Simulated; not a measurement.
## BP (F-43m): V_P, q = +1

How does the lattice of BP (F-43m) respond to V_P at charge +1, and which states lie at the filling edge? The model is a cell of 54 host atoms with 1 P taken out.

Main program and level: unnamed code; plane-wave PAW DFT, r2SCAN; relaxation and single points of a defect supercell at fixed charge in a uniform background.

**1. The starting structure**

The cell holds 53 atoms: 27 B and 26 P. Its edges and angles: a = 9.767 Å, b = 9.767 Å, c = 9.767 Å, α = 60.0°, β = 60.0°, γ = 60.0°. It derives from BP (space group F-43m). Nearest the centre at fractional (0.250, 0.583, 0.583): B34 at 1.99 Å, B16 at 1.99 Å, B28 at 1.99 Å, B32 at 1.99 Å, P15 at 3.26 Å, P11 at 3.26 Å, P27 at 3.26 Å, P21 at 3.26 Å. The cell carries charge +1.

Known beforehand: the electronic dielectric constant, 9.31, and the static one, 9.42, computed on the host (DFPT, PBEsol, on the r2SCAN cell), and a cell off the functional's own equilibrium shifts the ionic part.

The relaxed host is scaled by +1.5 % along all axes; the dielectric constants are those of the unstrained host.

The cell's shortest repeat is 9.8 Å.

**2. Geometry, r2SCAN**

Each atom starts 0.05 Å or so off its site in a random direction: a symmetric start keeps its symmetry, and would miss off-centre moves and Jahn–Teller distortions. Forces are taken on a 2×2×2 shifted mesh. The cell holds 1 electron fewer than the neutral one, with a uniform background that keeps it neutral on the whole.

qp1.relax/input.yaml

```yaml
crystal:
  lattice:
    - [0.0, 6.90662457, 6.90662457]
    - [6.90662457, 0.0, 6.90662457]
    - [6.90662457, 6.90662457, 0.0]
  atoms:
    - { symbol: B, position: [0.0, 0.0, 0.0] }
    - { symbol: P, position: [0.25, 0.25, 0.25] }
    - { symbol: B, position: [0.0, 0.0, 0.33333333] }
    - { symbol: P, position: [0.25, 0.25, 0.58333333] }
    - { symbol: B, position: [0.0, 0.0, 0.66666667] }
    - { symbol: P, position: [0.25, 0.25, 0.91666667] }
    - { symbol: B, position: [0.0, 0.33333333, 0.0] }
    - { symbol: P, position: [0.25, 0.58333333, 0.25] }
    - { symbol: B, position: [0.0, 0.33333333, 0.33333333] }
    - { symbol: B, position: [0.0, 0.33333333, 0.66666667] }
    - { symbol: P, position: [0.25, 0.58333333, 0.91666667] }
    - { symbol: B, position: [0.0, 0.66666667, 0.0] }
    - { symbol: P, position: [0.25, 0.91666667, 0.25] }
    - { symbol: B, position: [0.0, 0.66666667, 0.33333333] }
    - { symbol: P, position: [0.25, 0.91666667, 0.58333333] }
    - { symbol: B, position: [0.0, 0.66666667, 0.66666667] }
    - { symbol: P, position: [0.25, 0.91666667, 0.91666667] }
    - { symbol: B, position: [0.33333333, 0.0, 0.0] }
    - { symbol: P, position: [0.58333333, 0.25, 0.25] }
    - { symbol: B, position: [0.33333333, 0.0, 0.33333333] }
    - { symbol: P, position: [0.58333333, 0.25, 0.58333333] }
    - { symbol: B, position: [0.33333333, 0.0, 0.66666667] }
    - { symbol: P, position: [0.58333333, 0.25, 0.91666667] }
    - { symbol: B, position: [0.33333333, 0.33333333, 0.0] }
    - { symbol: P, position: [0.58333333, 0.58333333, 0.25] }
    - { symbol: B, position: [0.33333333, 0.33333333, 0.33333333] }
    - { symbol: P, position: [0.58333333, 0.58333333, 0.58333333] }
    - { symbol: B, position: [0.33333333, 0.33333333, 0.66666667] }
    - { symbol: P, position: [0.58333333, 0.58333333, 0.91666667] }
    - { symbol: B, position: [0.33333333, 0.66666667, 0.0] }
    - { symbol: P, position: [0.58333333, 0.91666667, 0.25] }
    - { symbol: B, position: [0.33333333, 0.66666667, 0.33333333] }
    - { symbol: P, position: [0.58333333, 0.91666667, 0.58333333] }
    - { symbol: B, position: [0.33333333, 0.66666667, 0.66666667] }
    - { symbol: P, position: [0.58333333, 0.91666667, 0.91666667] }
    - { symbol: B, position: [0.66666667, 0.0, 0.0] }
    - { symbol: P, position: [0.91666667, 0.25, 0.25] }
    - { symbol: B, position: [0.66666667, 0.0, 0.33333333] }
    - { symbol: P, position: [0.91666667, 0.25, 0.58333333] }
    - { symbol: B, position: [0.66666667, 0.0, 0.66666667] }
    - { symbol: P, position: [0.91666667, 0.25, 0.91666667] }
    - { symbol: B, position: [0.66666667, 0.33333333, 0.0] }
    - { symbol: P, position: [0.91666667, 0.58333333, 0.25] }
    - { symbol: B, position: [0.66666667, 0.33333333, 0.33333333] }
    - { symbol: P, position: [0.91666667, 0.58333333, 0.58333333] }
    - { symbol: B, position: [0.66666667, 0.33333333, 0.66666667] }
    - { symbol: P, position: [0.91666667, 0.58333333, 0.91666667] }
    - { symbol: B, position: [0.66666667, 0.66666667, 0.0] }
    - { symbol: P, position: [0.91666667, 0.91666667, 0.25] }
    - { symbol: B, position: [0.66666667, 0.66666667, 0.33333333] }
    - { symbol: P, position: [0.91666667, 0.91666667, 0.58333333] }
    - { symbol: B, position: [0.66666667, 0.66666667, 0.66666667] }
    - { symbol: P, position: [0.91666667, 0.91666667, 0.91666667] }
  host:
    repeats: [3, 3, 3]
    atoms:
      - { symbol: B, position: [0.0, 0.0, 0.0] }
      - { symbol: P, position: [0.75, 0.75, 0.75] }
total_charge: 1
basis:
  ecutwfc: 500
  xc_grid: 2
hamiltonian:
  xc: r2scan
  pseudopotentials: { kind: paw, paw: { folder: soft_1 } }
kpoints:
  mp_grid: { grid: [2, 2, 2], shift: [0.5, 0.5, 0.5] }
scf:
  occupations: { method: fixed }
  max_iter: 60
output:
  forces: true
  charged_corrections:
    epsilon: 9.31
    static_epsilon: 9.42
    defect_position: [0.25, 0.583333, 0.583333]
relax:
  f_tol: 0.02
  max_steps: 80
  random_displacement: { amplitude: 0.05, seed: 4835 }
checkpoint:
  write: "../qp1.relax.run"
  compress: false
  write_wavefunctions: true
  write_every: 100000
```

The run is started by

```
> dft run input.yaml --threads 4 --pin off --max-ram 7536MiB --backend cpu --events-out ev --progress --plain --runs-dir out
```

Numbers of over 12 decimals in the logs are rounded to 6 here.

The log of the run:

```text
[... repeated set-up lines and file paths are left out, and long positions are rounded to six places ...]
Engine: dft, x86_64-unknown-linux-gnu
Pseudopotentials: kind: paw
Pseudopotential: B, paw, valence charge 3, recommended cutoff 500 eV (meta_gga), soft_1/B.paw
Pseudopotential: P, paw, valence charge 5, recommended cutoff 500 eV (meta_gga), soft_1/P.paw
Functional definition: r2SCAN
  parameter k0 = 0.174
  parameter k1 = 0.065
  parameter a1 = 4.9479
  exchange = r2scan_x(k0 = k0, k1 = k1, a1 = a1)
  correlation = r2scan_c
Crystal: 53 atoms, lattice volume = 658.912 Å³
Basis set: ecut = 500 eV, 16625 PW (Γ), exchange–correlation on 144×144×144 points (8 copies of the dense FFT grid, shifted against one another)
Bands: 158, of which v1, the nominal top of the filled ones, is band 105 counted from 1 (104 counted from 0)
Symmetry: 1 space group operations
k-points: 4 of 8 (time reversal used)
Non-local potential: B, projectors of the file, l = 0: 2, l = 1: 2, l = 2: 1
Non-local potential: P, projectors of the file, l = 0: 2, l = 1: 2, l = 2: 1
PAW form: soft (Blöchl's): semilocal exchange-correlation on the pseudo side does not see the compensation charge
PAW frozen core: B, regenerated for the run's functional (the file was generated under x = pbe(κ = 0.804, μ = 0.219515), c = pbe(β = 0.066725))
PAW frozen core: P, regenerated for the run's functional (the file was generated under x = pbe(κ = 0.804, μ = 0.219515), c = pbe(β = 0.066725))
PAW one-centre angular grid: B, 302 points (default); XC on 223 of its mesh's 2233 points in the sphere
PAW one-centre angular grid: P, 302 points (default); XC on 160 Gauss nodes
Initial density: superposition of atomic densities (chi_scale 0.1, normalization cell, long waves kept (reshape's long-wave potential 0.02 eV rms))
Initial wavefunctions: pseudopotential atomic-orbital guess
Functional: x = r2scan, c = r2scan; τ floored in thin density (d = 2e-4 eV/Å³)
SCF iter   1: F=—  HF=-24000.830810 eV  |F-HF|=—  |Δ(HF+E_count)|=         —  Δρ=7.88e-2  dr2=4.43e1  dr2_τ=4.63e0  ethr=3.10e-3  ⟨swp⟩=5.2  Hψ=2375  notcnv=0  defer=195
preconditioner: auto → Resta (q_TF=auto, 2.255 Å⁻¹)  ε∞=4.5  [insulator: Δε(μ)=1.412 eV  Ē_g=11.231 eV  n_scr=136 (ndim 8)  ℏωp=21.0 eV  f_vac=0.000  ε∞_Penn≈4.5]
SCF iter   2: F=—  HF=-23992.993055 eV  |F-HF|=—  |Δ(HF+E_count)|=    7.84e0  Δρ=3.97e-2  dr2=9.72e0  dr2_τ=2.02e-1  ethr=3.10e-3  ⟨swp⟩=2.8  Hψ=1107  notcnv=0  defer=200
SCF iter   3: F=—  HF=-23992.157884 eV  |F-HF|=—  |Δ(HF+E_count)|=   8.35e-1  Δρ=7.98e-3  dr2=4.56e-1  dr2_τ=1.81e-2  ethr=3.10e-3  ⟨swp⟩=3.0  Hψ=874  notcnv=0  defer=200
SCF iter   4: F=—  HF=-23992.182840 eV  |F-HF|=—  |Δ(HF+E_count)|=   2.50e-2  Δρ=1.42e-3  dr2=1.21e-2  dr2_τ=6.82e-4  ethr=2.17e-4  ⟨swp⟩=3.0  Hψ=870  notcnv=0  defer=203
SCF iter   5: F=—  HF=-23992.187254 eV  |F-HF|=—  |Δ(HF+E_count)|=   4.41e-3  Δρ=3.64e-4  dr2=1.82e-3  dr2_τ=7.51e-5  ethr=5.76e-6  ⟨swp⟩=4.0  Hψ=1154  notcnv=0  defer=204
SCF iter   6: F=—  HF=-23992.186977 eV  |F-HF|=—  |Δ(HF+E_count)|=   2.77e-4  Δρ=7.90e-5  dr2=5.77e-5  dr2_τ=2.36e-6  ethr=8.67e-7  ⟨swp⟩=2.8  Hψ=905  notcnv=0  defer=204
SCF iter   7: F=-23992.186975 eV  HF=-23992.186976 eV  |F-HF|=1.52e-6  |Δ(HF+E_count)|=   7.91e-7  Δρ=1.84e-5  dr2=3.25e-6  dr2_τ=1.55e-7  ethr=4.76e-9  ⟨swp⟩=6.0  Hψ=2153  notcnv=0
SCF 1 converged in 7 iterations: F = -23992.186975 eV  dr2 = 3.25e-6
  greatest PAW one-centre occupation: 0.761 electrons in one spin orbital (limit 2), on the P atom at site 40 (counted from 0), in its partial waves of l = 0
relax step   1: F+E_penalty+E_count = -23992.18697492 eV  Δ(F+E_penalty+E_count) = +0.000e0 eV  max|allowed force component| = 1.900e0 eV/Å  Δτ_max = 0.0000 Å  (7 SCF iters, dr2 threshold 1.00e-5 eV, accepted)
[... the SCF cycles and remarks between the steps are left out from here to the last step ...]
relax step   2: F+E_penalty+E_count = -23993.64087148 eV  Δ(F+E_penalty+E_count) = -1.454e0 eV  max|allowed force component| = 1.078e0 eV/Å  Δτ_max = 0.1951 Å  (6 SCF iters, dr2 threshold 1.00e-4 eV, accepted)
relax step   3: F+E_penalty+E_count = -23994.06530987 eV  Δ(F+E_penalty+E_count) = -4.244e-1 eV  max|allowed force component| = 4.606e-2 eV/Å  Δτ_max = 0.0782 Å  (5 SCF iters, dr2 threshold 7.26e-5 eV, accepted)
relax step   4: F+E_penalty+E_count = -23994.06532057 eV  Δ(F+E_penalty+E_count) = -1.070e-5 eV  max|allowed force component| = 4.696e-2 eV/Å  Δτ_max = 0.0000 Å  (5 SCF iters, accepted)
relax step   5: F+E_penalty+E_count = -23994.06679494 eV  Δ(F+E_penalty+E_count) = -1.474e-3 eV  max|allowed force component| = 2.554e-2 eV/Å  Δτ_max = 0.0174 Å  (6 SCF iters, accepted)
SCF iter   1: F=—  HF=-23994.067315 eV  |F-HF|=—  |Δ(HF+E_count)|=         —  Δρ=2.21e-4  dr2=3.11e-4  dr2_τ=1.22e-4  ethr=1.93e-6  ⟨swp⟩=5.0  Hψ=1272  notcnv=0  defer=203
SCF iter   2: F=—  HF=-23994.067406 eV  |F-HF|=—  |Δ(HF+E_count)|=   9.04e-5  Δρ=1.17e-4  dr2=6.65e-5  dr2_τ=5.72e-7  ethr=1.48e-7  ⟨swp⟩=2.0  Hψ=793  notcnv=0  defer=203
SCF iter   3: F=—  HF=-23994.067202 eV  |F-HF|=—  |Δ(HF+E_count)|=   2.03e-4  Δρ=1.89e-5  dr2=1.75e-6  dr2_τ=9.24e-8  ethr=3.16e-8  ⟨swp⟩=2.0  Hψ=754  notcnv=0  defer=203
SCF iter   4: F=—  HF=-23994.067203 eV  |F-HF|=—  |Δ(HF+E_count)|=   6.61e-7  Δρ=4.18e-6  dr2=1.55e-7  dr2_τ=8.05e-9  ethr=8.35e-10  ⟨swp⟩=3.0  Hψ=815  notcnv=0  defer=203
SCF iter   5: F=-23994.067203 eV  HF=-23994.067203 eV  |F-HF|=9.92e-9  |Δ(HF+E_count)|=   5.63e-8  Δρ=1.45e-6  dr2=3.05e-8  dr2_τ=1.32e-9  ethr=4.76e-11  ⟨swp⟩=5.0  Hψ=2043  notcnv=0
SCF 6 converged in 5 iterations: F = -23994.067203 eV  dr2 = 3.05e-8
relax step   6: F+E_penalty+E_count = -23994.06720276 eV  Δ(F+E_penalty+E_count) = -4.078e-4 eV  max|allowed force component| = 6.716e-3 eV/Å  Δτ_max = 0.0049 Å  (5 SCF iters, accepted)
NSCF: frozen V_eff on 4 k-points
the band table was solved once a step of the walk had ended and its energy, with any forces and stress, was formed, with the checks that follow a solve (3977 applications of the Hamiltonian). They found nothing against the state; [...]
iter 1 solved again at ethr=1.45e-11 eV; its pass at ethr=3.10e-3 eV (dr2=3.05e-8 eV) is discarded
SCF iter   1: F=—  HF=-23994.067203 eV  |F-HF|=—  |Δ(HF+E_count)|=         —  Δρ=1.45e-6  dr2=3.05e-8  dr2_τ=1.32e-9  ethr=1.45e-11  ⟨swp⟩=1.0  Hψ=1760  notcnv=0
SCF iter   2: F=-23994.067203 eV  HF=-23994.067203 eV  |F-HF|=4.05e-9  |Δ(HF+E_count)|=   1.78e-9  Δρ=7.82e-7  dr2=4.32e-9  dr2_τ=1.81e-10  ethr=1.45e-11  ⟨swp⟩=4.0  Hψ=1491  notcnv=0
SCF 7 converged in 2 iterations: F = -23994.067203 eV  dr2 = 4.32e-9
NSCF: frozen V_eff on 4 k-points
the band table was solved once a step of the walk had ended and its energy, with any forces and stress, was formed, with the checks that follow a solve (2494 applications of the Hamiltonian). They found nothing against the state; [...]
SCF converged after 2 iterations
Free energy (F): -23994.067203 eV
Harris-Foulkes:  -23994.067203 eV  (|F-HF|=4.05e-9)
Internal energy: -23994.067203 eV  (E = F + TS)
E sigma→0 (E₀):  -23994.067203 eV
Fermi energy:    8.058009 eV
--- Per-component energies (eV) ---
  E_band       = 335.472129
  E_kinetic    = 3101.389841
  E_local      = -1974.484131  (includes V_loc(G=0)·N_el)
  E_nonlocal   = 1014.478402
  E_hartree    = 578.342440
  E_xc         = -2635.875452
  E_vxc        = -2826.066613  (∫ρ·V_xc dr)
  E_paw        = -16862.223805  (= ΣΔE_a)
  E_vpaw       = -265.100283  (= ΣTr[D̂ρ^β])
  E_aug_tail   = 0.000003  (compensation charges beyond the density's cutoff)
  E_vtau       = 128.569809  (kinetic-family band-sum trace: ∫τ·v_τ [+ j·A + Jᵃ·Aᵃ] dr)
  E_ewald      = -7212.834663
  E_core_change = -2.859838  (= ΣΔE_core)
  E_smearing   = -0.000000  (= −TS)
  E_closure    = 0.000000  (closes the sum)
  E_deformation_potential = 15.167593  (in the stress; not in F)
  Σ components = -23994.067203   (vs F -23994.067203, Δ=0.00e0)
--- Forces (eV/Å), atoms counted from 1 ---
  atom   1  B      0.00051751    -0.00138469    -0.00121716
  atom   2  P      0.00473019     0.00217993    -0.00044345
  [... 1 atom left out ...]
  atom   4  P     -0.00160202    -0.00197849     0.00047484
  [... 3 atoms left out ...]
  atom   8  P     -0.00017511     0.00221248    -0.00165142
  [... 4 atoms left out ...]
  atom  13  P     -0.00364514    -0.00103621    -0.00276568
  [... 1 atom left out ...]
  atom  15  P      0.00322212    -0.00249868     0.00254372
  atom  16  B      0.00054077     0.00004434     0.00023080
  [... 4 atoms left out ...]
  atom  21  P     -0.00338167    -0.00132512    -0.00219689
  [... 3 atoms left out ...]
  atom  25  P      0.00078861    -0.00196914    -0.00676494
  [... 2 atoms left out ...]
  atom  28  B      0.00241148     0.00049338     0.00022413
  [... 3 atoms left out ...]
  atom  32  B     -0.00226503     0.00146532     0.00289163
  [... 1 atom left out ...]
  atom  34  B     -0.00278398    -0.00216564    -0.00196463
  [... 19 atoms left out ...]
  max |Σ_I F_I| component: 4.25e-3 eV/Å
--- Charged-cell corrections in eV (Makov–Payne, q = +1.000 e, ε = 9.420) ---
  F (periodic)     = -23994.067203  (uncorrected; the corrections below are reported, never added to it)
  E_corr1          = +0.253689  (monopole, q²α_M/2εL)
  F Makov-Payne    = -23993.813514  (F + E_corr1; no measured alignment; for a localised charge, not one spread in a band: unchecked)
  no potential alignment in this run, which stands beside a crystal: run the host's input off dft write-host-input, and read the two finished runs by dft place-levels (neither reads a slab, a wire or a sheet, whose cell leaves a vacuum)
--- Band table (eV) ---
  k-point 0: bands = ["-7.4161", "-6.4470", "-5.8647", "-5.8646", [... 150 left out ...] "14.2897", "14.4652", "14.8018", "14.8018"]
  k-point 1: bands = ["-7.0938", "-6.7615", "-6.4268", "-6.1652", [... 150 left out ...] "14.4173", "14.5127", "14.5740", "14.6288"]
  [... further k-points left out ...]
--- Relaxed structure (6 steps of the walk, 6 accepted, 0 SCFs on fresh bases) ---
  F+E_penalty+E_count = -23994.06720276 eV   max|allowed force component| = 6.716e-3 eV/Å
  atoms:
    - { symbol: B, position: [-0.000614, 0.000976, -1.4226225290660851e-5] }
    - { symbol: P, position: [0.249407, 0.250916, 0.249906] }
    [... 1 atom left out ...]
    - { symbol: P, position: [0.248420, 0.252940, 0.582069] }
    [... 3 atoms left out ...]
    - { symbol: P, position: [0.248415, 0.583066, 0.251937] }
    [... 4 atoms left out ...]
    - { symbol: P, position: [0.248503, 0.918042, 0.251592] }
    [... 1 atom left out ...]
    - { symbol: P, position: [0.248593, 0.917447, 0.582235] }
    - { symbol: B, position: [-0.031312, 0.677891, 0.676890] }
    [... 4 atoms left out ...]
    - { symbol: P, position: [0.583400, 0.252572, 0.582164] }
    [... 3 atoms left out ...]
    - { symbol: P, position: [0.583409, 0.583158, 0.251564] }
    [... 2 atoms left out ...]
    - { symbol: B, position: [0.343271, 0.303284, 0.676901] }
    [... 3 atoms left out ...]
    - { symbol: B, position: [0.343222, 0.677889, 0.302365] }
    [... 1 atom left out ...]
    - { symbol: B, position: [0.342322, 0.676956, 0.675970] }
    [... 19 atoms left out ...]
```

Wall time 86 s (4 threads of Intel Xeon Platinum 8375C at 2.90GHz (Ice Lake), shared host); peak memory 3.1 GiB; 5.5 min of CPU time.

The steps of the relaxation:

| step | energy less that of the first step (eV) | largest force component (eV/Å) |
| --- | --- | --- |
| 1 | 0.0000 | 1.8995 |
| 2 | -1.4539 | 1.0779 |
| 3 | -1.8783 | 0.0461 |
| 4 | -1.8783 | 0.0470 |
| 5 | -1.8798 | 0.0255 |
| 6 | -1.8802 | 0.0067 |

The atoms that moved most (Å, from the sites as typed, ahead of the random displacement, the mean shift of all atoms taken out):

| atom | dx | dy | dz | length |
| --- | --- | --- | --- | --- |
| B28 | -0.142 | 0.143 | -0.142 | 0.247 |
| B16 | 0.143 | -0.142 | -0.142 | 0.246 |
| B32 | -0.141 | -0.142 | 0.143 | 0.246 |
| B34 | 0.130 | 0.130 | 0.130 | 0.226 |
| P4 | 0.006 | -0.016 | 0.006 | 0.018 |
| P45 | -0.016 | 0.006 | 0.006 | 0.018 |
| P8 | 0.006 | 0.006 | -0.016 | 0.018 |
| P11 | -0.007 | -0.007 | -0.014 | 0.017 |

The largest force component ends at 0.0067 eV/Å, within the tolerance of 0.02 eV/Å. The energy fell by 1.88 eV, counted from the randomly displaced start.

Neighbours of the ideal centre at the end:

| atom | distance (Å) |
| --- | --- |
| B34 | 2.222 |
| B28 | 2.233 |
| B32 | 2.241 |
| B16 | 2.243 |
| P4 | 3.241 |
| P21 | 3.244 |
| P27 | 3.245 |
| P6 | 3.245 |
| P8 | 3.246 |
| P11 | 3.246 |
| P45 | 3.247 |
| P25 | 3.249 |
| P15 | 3.251 |
| P47 | 3.251 |
| P13 | 3.255 |
| P51 | 3.256 |

(Continued in part 2 of 2.)

[Logs are printed without paths, hosts, clocks, repeated set-up lines and the standing remarks that a program may print on its own settings, such as how far it seeks lower states.]

[Hosts, paths, dates, database ids (printed as entryN), source tags and the programs' standing remarks are cut or masked in the printed files.]

[A defect's name tells the site on which it was built; relaxed atoms can leave that site.]

[For some hosts the program warned that the k-mesh of the response run may be too coarse for force constants and the static dielectric constant; such warnings are not shown here.]
